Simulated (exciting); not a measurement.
Lu2SeO2, space group P-3m1, O K edge of atom 4, with 4 Lu at 2.21 Å (tetrahedral, site symmetry 3m); the tensor is averaged over the atoms equivalent by symmetry. Method: exciting, all-electron LAPW+lo, LDA, exchange and screened direct term (singlet BSE), 4×4×2 shifted k points, 38 conduction bands, |G+q| up to 3 bohr⁻¹, full RPA screening with nempty = 65, Lorentzian half width 0.45 eV.

```xyz
5
Lattice="3.7161 0.0000 0.0000 -1.8580 3.2182 0.0000 0.0000 0.0000 6.6468" Properties=species:S:1:pos:R:3 pbc="T T T"
Lu    1.8580    1.0727    4.6980
Lu    0.0000    2.1455    1.9489
Se    0.0000    0.0000    0.0000
O     1.8580    1.0727    2.4919
O     0.0000    2.1455    4.1550
```

Energy from the Kohn–Sham onset, core level to the lowest empty state found on the meshes used; scaled to the maximum of the polarisation mean:

```tsv
E (eV)	curve 1	curve 2
-4.5	0.03	0.02
-4.0	0.04	0.02
-3.5	0.05	0.03
-3.0	0.06	0.04
-2.5	0.08	0.05
-2.0	0.13	0.06
-1.5	0.23	0.08
-1.0	0.52	0.13
-0.5	1.28	0.23
0.0	1.05	0.51
0.5	0.71	0.77
1.0	0.49	1.05
1.5	0.55	1.31
2.0	0.69	1.03
2.5	0.77	0.79
3.0	0.78	0.66
3.5	0.82	0.72
4.0	0.85	0.76
4.5	0.66	0.66
5.0	0.67	0.62
5.5	0.67	0.42
6.0	0.57	0.39
6.5	0.50	0.45
7.0	0.45	0.44
7.5	0.38	0.44
8.0	0.39	0.52
8.5	0.33	0.55
9.0	0.31	0.47
9.5	0.36	0.39
10.0	0.42	0.33
10.5	0.43	0.33
11.0	0.47	0.42
11.5	0.42	0.39
12.0	0.39	0.40
12.5	0.34	0.44
13.0	0.29	0.37
13.5	0.27	0.27
14.0	0.22	0.23
14.5	0.20	0.22
15.0	0.19	0.20
15.5	0.18	0.19
16.0	0.17	0.20
16.5	0.19	0.18
17.0	0.23	0.17
17.5	0.27	0.16
18.0	0.26	0.15
18.5	0.26	0.17
19.0	0.27	0.22
19.5	0.26	0.26
20.0	0.24	0.24
20.5	0.20	0.22
21.0	0.16	0.19
21.5	0.16	0.21
22.0	0.17	0.22
```

Q: The curves are the diagonal elements of Im ε for ε ∥ c and ⊥ c. Which is which?

Curve 1: ε ⊥ c, maxima -0.4 eV (1.36), 3.8 eV (0.88) and 5.2 eV (0.69); 2 lower ones aren't listed. Curve 2: ε ∥ c, maxima 1.3 eV (1.35), 3.8 eV (0.79) and 8.5 eV (0.55); 4 lower ones aren't listed. A K edge probes the empty p states along ε, which follow the bonds' lengths and directions.

Wall times in the study that this comes from, which may hold more runs than are used here (exciting, LDA, LAPW, Lu2SeO2, 5 atoms), all on 4 MPI ranks of Intel Xeon at 2.70GHz, shared host:

| run | k-mesh | empty bands | runs | wall time |
| --- | --- | --- | --- | --- |
| SCF | 5×5×2 | – | 2 | 80 to 96 s each |
| core-level BSE | 4×4×2 | 38 | 1 | 16 min |

Each time is that of one step. Some steps read the files of earlier runs, which need not all be listed here.

[Banner, clock and machine lines of the logs are left out without a mark of their own.]

[Logs are printed without paths, hosts, clocks, repeated set-up lines and the standing remarks that a program may print on its own settings, such as how far it seeks lower states.]

[Hosts, paths, dates, database ids (printed as entryN), source tags and the programs' standing remarks are cut or masked in the printed files.]
